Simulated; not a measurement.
# H_i (6-fold void) (+1) in a 144-atom cell of LaNbO4 (I4_1/a), part 2 of 2

Aim: the structure, spin and electronic states of H_i (6-fold void) in LaNbO4 (I4_1/a) with charge +1. The model is a cell of 144 host atoms with 1 H put in.

Plane-wave PAW DFT, LDA; relaxation and single points of a defect supercell at fixed charge in a uniform background.

So far. Step 2 (Relaxation, LDA): Among the atoms that came to bonding distance: O138–H145 1.02 Å (from 2.16).

### 3. Levels and charges at this geometry

Level of this step: plane-wave PAW DFT, LDA; single point of a charged defect supercell on the structure relaxed with LDA.

This run also reports how far each state near the gap is spread.

Contents of qp1.point/input.yaml:

```yaml
crystal:
  checkpoint: "../qp1.relax_smeared.run"
  host: checkpoint
total_charge: 1
basis:
  ecutwfc: 420
  xc_grid: 2
hamiltonian:
  xc: lda
kpoints:
  mp_grid: { grid: [1, 1, 1] }
scf:
  occupations: { method: fermi_dirac, width: 0.01 }
  max_iter: 80
output:
  forces: true
  eigenvalues: true
  charged_corrections:
    epsilon: [4.92, 4.92, 4.71]
    static_epsilon: [22.11, 22.11, 14.73]
    defect_position: [0.642372, 0.642372, 0.666667]
  eigenstates: { localisation: true }
  populations: true
  band_densities: [{ bands: [v1, v1] }, { bands: [c1, c1] }]
  write_density: true
  write_potential: true
  volumetric_format: npy
checkpoint:
  write: "../qp1.point.run"
  compress: false
  write_wavefunctions: false
  write_every: 100000
```

Launch:

```
$ dft run input.yaml --threads 4 --pin off --max-ram 15073MiB --backend cpu --events-out ev --progress --plain --runs-dir out
```

Numbers of over 12 decimals in the logs are rounded to 6 here.

Log:

```text
[...]
crystal.checkpoint: the structure is that of <dir>, a `relax` run, at its step 25: its result, under lda at a charge of 1 e; 145 atoms read, 0 with a starting moment; no density is read with it (checkpoint.read); crystal.structure_sha256 for this input is
La: projections on atomic orbitals take those of the free atom [Kr 4d10] 4f0 5s2 5p6 5d1 6s2, of charge +0.00 (hamiltonian.pseudopotentials.projection_atoms); the dataset's partial waves leave at most 1.9e-5 of an orbital's norm unspanned inside its sphere
[...]
Crystal: 145 atoms, lattice volume = 1926.364 Å³
Basis set: ecut = 420 eV, 37643 PW (Γ), exchange–correlation on 192×192×288 points (8 copies of the dense FFT grid, shifted against one another)
Bands: 721, of which v1, the nominal top of the filled ones, is band 576 counted from 1 (575 counted from 0)
Symmetry: 1 space group operations
[...]
k-points: 1
[...]
SCF iter   1: F=—  HF=-306002.114180 eV  |F-HF|=—  |Δ(HF+E_count)|=         —  Δρ=1.68e-2  dr2=5.21e0  ethr=1.77e-3  ⟨swp⟩=6.0  Hψ=3073  notcnv=0
[...]
SCF iter  11: F=-306000.953750 eV  HF=-306000.953750 eV  |F-HF|=4.60e-9  |Δ(HF+E_count)|=   2.04e-9  Δρ=8.90e-7  dr2=1.41e-8  ethr=8.68e-12  ⟨swp⟩=20.0  Hψ=6234  notcnv=0
SCF 1 converged in 11 iterations: F = -306000.953750 eV  dr2 = 1.41e-8
[...]
SCF converged after 11 iterations
Free energy (F): -306000.953750 eV
[...]
Internal energy: -306000.953750 eV  (E = F + TS)
E sigma→0 (E₀):  -306000.953750 eV
Fermi energy:    10.963833 eV
[...]
--- Forces (eV/Å), atoms counted from 1 ---
  atom   1  La    -0.00103150     0.00030023     0.00023476
  atom   2  La    -0.00097175     0.00025584     0.00086563
  [... 16 atoms left out ...]
  atom  19  O     -0.00398097    -0.00807751    -0.00298676
  [... 30 atoms left out ...]
  atom  50  La     0.00025164    -0.00271176    -0.00369705
  [... 37 atoms left out ...]
  atom  88  Nb     0.00134157    -0.00362243    -0.00240723
  [... 39 atoms left out ...]
  atom 128  O      0.00020604     0.00080449     0.00144115
  atom 129  O      0.00169514     0.00474285     0.00272250
  [... 5 atoms left out ...]
  atom 135  Nb     0.00083596    -0.00351530    -0.00088080
  [... 1 atom left out ...]
  atom 137  O      0.00084517     0.00228864    -0.00256759
  atom 138  O      0.00783831     0.00091965    -0.00156313
  [... 5 atoms left out ...]
  atom 144  O      0.00245346     0.00206900    -0.00028507
  atom 145  H     -0.00814913     0.00698833     0.00565390
  max |Σ_I F_I| component: 1.07e-5 eV/Å
[...]
F Makov-Payne    = n/a  (the rows are of the electrons' constant alone; dft place-levels tells what screens the charge)
[...]
--- Band table (eV) ---
[...]
--- Löwdin populations: 145 sites ---
  site symbol       q [e]
     0     La     10.1129
     1     La     10.1112
  [... 16 atoms left out ...]
    18      O      6.5560
  [... 30 atoms left out ...]
    49     La     10.1229
  [... 37 atoms left out ...]
    87     Nb     11.5399
  [... 39 atoms left out ...]
   127      O      6.5244
   128      O      6.5026
  [... 5 atoms left out ...]
   134     Nb     11.5514
  [... 1 atom left out ...]
   136      O      6.5188
   137      O      6.5681
  [... 5 atoms left out ...]
   143      O      6.4916
   144      H      0.6300
  spilling = 0.003855 (of n_electrons = 1152.000000)
--- Band densities, each state counted as filled ---
  window                                       electrons  max residual (eV)  cut levels
  bands: [v1, v1]                               2.000000            8.4e-10           0
  bands: [c1, c1]                               2.000000             1.1e-4           0
```

Elapsed: 92 s, on 4 threads of Arm Neoverse V1, shared host; peak memory 3.7 GiB; 6 min of CPU time.

In the SCF lines HF is the Harris–Foulkes energy and dr2 the Hartree energy of the density residual, in eV; the loop may stop once dr2 is under the threshold and the program's other checks hold. Hψ counts applications of the Hamiltonian.

From eigenstates.tsv, first k-point; energies on the run's zero. The participation number counts the atoms that a state is spread over, of 145; bands count from 0.

| spin | band | energy (eV) | occupation | participation | largest share on | share |
| --- | --- | --- | --- | --- | --- | --- |
| both | 570 | 8.935 | 2.00 | 52.6 | O21 | 0.04 |
| both | 571 | 8.943 | 2.00 | 58.6 | O43 | 0.05 |
| both | 572 | 8.961 | 2.00 | 63.9 | O94 | 0.04 |
| both | 573 | 8.980 | 2.00 | 52.1 | O7 | 0.05 |
| both | 574 | 8.997 | 2.00 | 42.2 | O131 | 0.07 |
| both | 575 | 9.011 | 2.00 | 61.4 | O90 | 0.04 |
| both | 576 | 12.914 | 0.00 | 5.8 | Nb136 | 0.39 |
| both | 577 | 13.152 | 0.00 | 22.8 | Nb136 | 0.16 |
| both | 578 | 13.154 | 0.00 | 30.0 | Nb88 | 0.13 |
| both | 579 | 13.181 | 0.00 | 17.4 | Nb15 | 0.19 |
| both | 580 | 13.199 | 0.00 | 37.6 | Nb64 | 0.09 |

Under LDA at the zone centre alone, the highest filled state is spread over 61 of 145 atoms, and the lowest empty one, 3.90 eV above it, is spread over 6 of 145 atoms.

Valence electrons by atom (Löwdin), nearest atoms first, with the excess over far atoms of the same element, which can also hold differences between inequivalent host sites (the log counts sites from 0):

| atom | distance from the centre (Å) | electrons | excess |
| --- | --- | --- | --- |
| H145 | 0.98 | 0.630 | - |
| O138 | 1.76 | 6.568 | 0.037 |
| O19 | 1.83 | 6.556 | 0.025 |
| O128 | 2.09 | 6.524 | -0.007 |
| O137 | 2.18 | 6.519 | -0.013 |
| O144 | 2.40 | 6.492 | -0.040 |
| O129 | 2.41 | 6.503 | -0.029 |
| Nb135 | 2.63 | 11.551 | 0.013 |

Smooth density of the highest filled band in the ab plane at fractional z = 0.667, through the centre, with atoms of O and La and Nb and H within 0.45 Å of it.

Ten steps, logarithmic in the rise over the least value, from '0' (0.00 × 1e-2 Å⁻³) to '9' (6.78 × 1e-2 Å⁻³), each cell a mean:
```
12200001002442000122000000000013431000
02101325631000000011000124400000110000
00101456863100000000000025630000000011
64320122453100000001100001220000000135
89552000011100000000000000000000000025
45222000101000000000000000000001232102
00000000101100100000000000000000367630
00000000000000000000000000000000048752
00000000000000000000000000000000001321
00000000011000000000000000000000000000
00000000135422100000000000000121000000
00000000024533200101100000000133000000
00000022100001100110110001110001000000
00000157631000000000010005873100000000
00000038852000000000000004996300000000
42110001321000000000000000354200000013
66220000000000000013310000000000000013
23100001101000221012321000000000111001
00000000011001454100000000001000121000
00000000000013543100000000000000147630
00000000000001220000000000000000135641
00000000010121000000000000012332001221
00000000246643200000000000013564100110
00000000137972100011000000000233320122
```
Columns run along a (13.6 Å), rows up along b (13.6 Å). Atoms in or near the plane, at fractional coordinates: O at (0.29, 0.02), O at (0.38, 0.18), La at (0.00, 0.00), Nb at (0.24, 0.25), O at (0.21, 0.41), O at (0.05, 0.33), O at (0.29, 0.51), O at (0.39, 0.69), La at (0.00, 0.50), Nb at (0.24, 0.75), O at (0.21, 0.91), O at (0.06, 0.83), O at (0.79, 0.00), O at (0.87, 0.16) and more.

Smooth density of the lowest empty band in the ab plane at fractional z = 0.667, through the centre, with atoms of O and La and Nb and H within 0.45 Å of it.

Ten steps, logarithmic in the rise over the least value, from '0' (0.00 × 1e-2 Å⁻³) to '9' (8.95 × 1e-2 Å⁻³), each cell a mean:
```
10000000000000002344310000000000000000
00000000000000000023310000000000000000
00000000000000000135532000000000000000
00000011000000002455543100000000000000
00000024412100002589731100001011000000
00000004655310000157751000111122000000
00000012445301210001121000011000000000
00000001101211221000000000000000000000
00000000000000000000002221000000000000
00000000000000000000002332110000000000
00000000000000000011100122210000000000
00000000000000000243100001110010000000
00000000000000001134320000000000000000
00000000000000000002321000000000000000
00000000000000000000111000100000000000
00000000000000000000000000000000000000
11000001200000000001000000000000000000
00000011222210000000000000000000000000
00000012211100000000000000000000000000
00000000001100000000000000000000000000
00000000000000000000000000000000000000
00000000000000001111000000000000000000
00000000000000000122200000000000000000
10000000000100012344200000000000000001
```
Columns run along a (13.6 Å), rows up along b (13.6 Å). Atoms in or near the plane, at fractional coordinates: O at (0.29, 0.02), O at (0.38, 0.18), La at (0.00, 0.00), Nb at (0.24, 0.25), O at (0.21, 0.41), O at (0.05, 0.33), O at (0.29, 0.51), O at (0.39, 0.69), La at (0.00, 0.50), Nb at (0.24, 0.75), O at (0.21, 0.91), O at (0.06, 0.83), O at (0.79, 0.00), O at (0.87, 0.16) and more.

Electrostatic potential energy in the ab plane at fractional z = 0.667, through the centre, with atoms of O and La and Nb and H within 0.45 Å of it. With pseudopotentials it is smooth inside the atoms' cores, unlike the true potential.

Values in eV, 13 rows by 16 columns, each cell a mean:
```
-23  -4   7   9  14  12  11 -12 -24  -1   4   5  14  12  12  -9
  3  10   0 -18  14  15  15  10   6  12   2 -16  12  15  15  13
-19  -2   3 -27 -11  13  15   7  -9  14  10 -23 -25   6  15  13
 13  13   8 -29 -38  -9 -16  12  13  14  13 -12 -38 -10  -2  13
 14  15  15  11   5   8  -8  10  12   6  13  14   9  10   1   9
 -8  11  15  15  -3   3   6 -11   0   5  11  14  10   8   8 -13
-24  -6  13  14   3  -4   3 -25 -24   2  13  13   7  -8   8 -22
 -6   3  -2 -10  15  15  13   1 -12   5  -3 -15  14  15  15   8
-15   7   7 -13   9  15  15   9  -7  13   9 -13   5  14  15  13
  1   6   3 -40 -33   4   9  13   1  13   9 -33 -40   0  12  14
 14  15  13  -6 -19  -5 -26  10  14  15  14   1 -19  -2 -16  10
  9  14  15  14   9  12   8   5  10  15  15  15  12  13  10   5
-20   4  14  14 -11 -12   2 -26 -19   7  14  13  -1  -9   5 -26
```
Columns run along a (13.6 Å; values clipped at the 3rd and 97th percentile), rows up along b (13.6 Å). Atoms in or near the plane, at fractional coordinates: O at (0.29, 0.02), O at (0.38, 0.18), La at (0.00, 0.00), Nb at (0.24, 0.25), O at (0.21, 0.41), O at (0.05, 0.33), O at (0.29, 0.51), O at (0.39, 0.69), La at (0.00, 0.50), Nb at (0.24, 0.75), O at (0.21, 0.91), O at (0.06, 0.83), O at (0.79, 0.00), O at (0.87, 0.16) and more.

### 4. Outcome

```
charge                                                                 : +1
total moment                                                           : none, the run has no spin polarisation
energy gained in the first finished relaxation of this state as set up : 4.38 eV, from the start as set up
largest displacement from the places given at the start                : 0.98 Å
neighbours of H145                                                     : O 1.02, O 1.64, La 2.47, Nb 2.53, O 2.59, O 2.63, O 2.66 Å
highest filled state at the first k-point                              : spread over 61 of 145 atoms
lowest empty state at the first k-point                                : 3.90 eV above it, spread over 6 of 145 atoms
```

At charge +1 the cell relaxes by 4.38 eV from its start (a figure that depends in part on that start) in its first finished relaxation; after the last one (LDA) atoms stand up to 0.98 Å from the places given at the start; at the first k-point the highest filled state is spread over 61 of 145 atoms and the lowest empty one lies 3.90 eV above it. The energy fell by 4.377 eV from the randomly displaced start; against the sites as typed, H145 ends farthest off, by 0.98 Å. H145 ends 0.98 Å from where it was put, so the defect's name tells the start alone. Atoms in the farther half of the cell moved by 0.12 Å (median): the host may distort by itself, the coarse k-points may move its atoms, or the cell is too small for the defect's strain, so these moves and energies may not be those of an isolated defect. What this leaves open: sampling at the zone centre alone can move energies of charged and open-shell states by tenths of an eV or more in cells of this size; LDA makes the gap too small and tends to spread out bound carriers; spin–orbit coupling, which can matter with heavy atoms, is left out.

[Logs are printed without paths, hosts, clocks, repeated set-up lines and the standing remarks that a program may print on its own settings, such as how far it seeks lower states.]

[Hosts, paths, dates, database ids (printed as entryN), source tags and the programs' standing remarks are cut or masked in the printed files.]

[A defect's name tells the site on which it was built; relaxed atoms can leave that site.]

[For some hosts the program warned that the k-mesh of the response run may be too coarse for force constants and the static dielectric constant; such warnings are not shown here.]
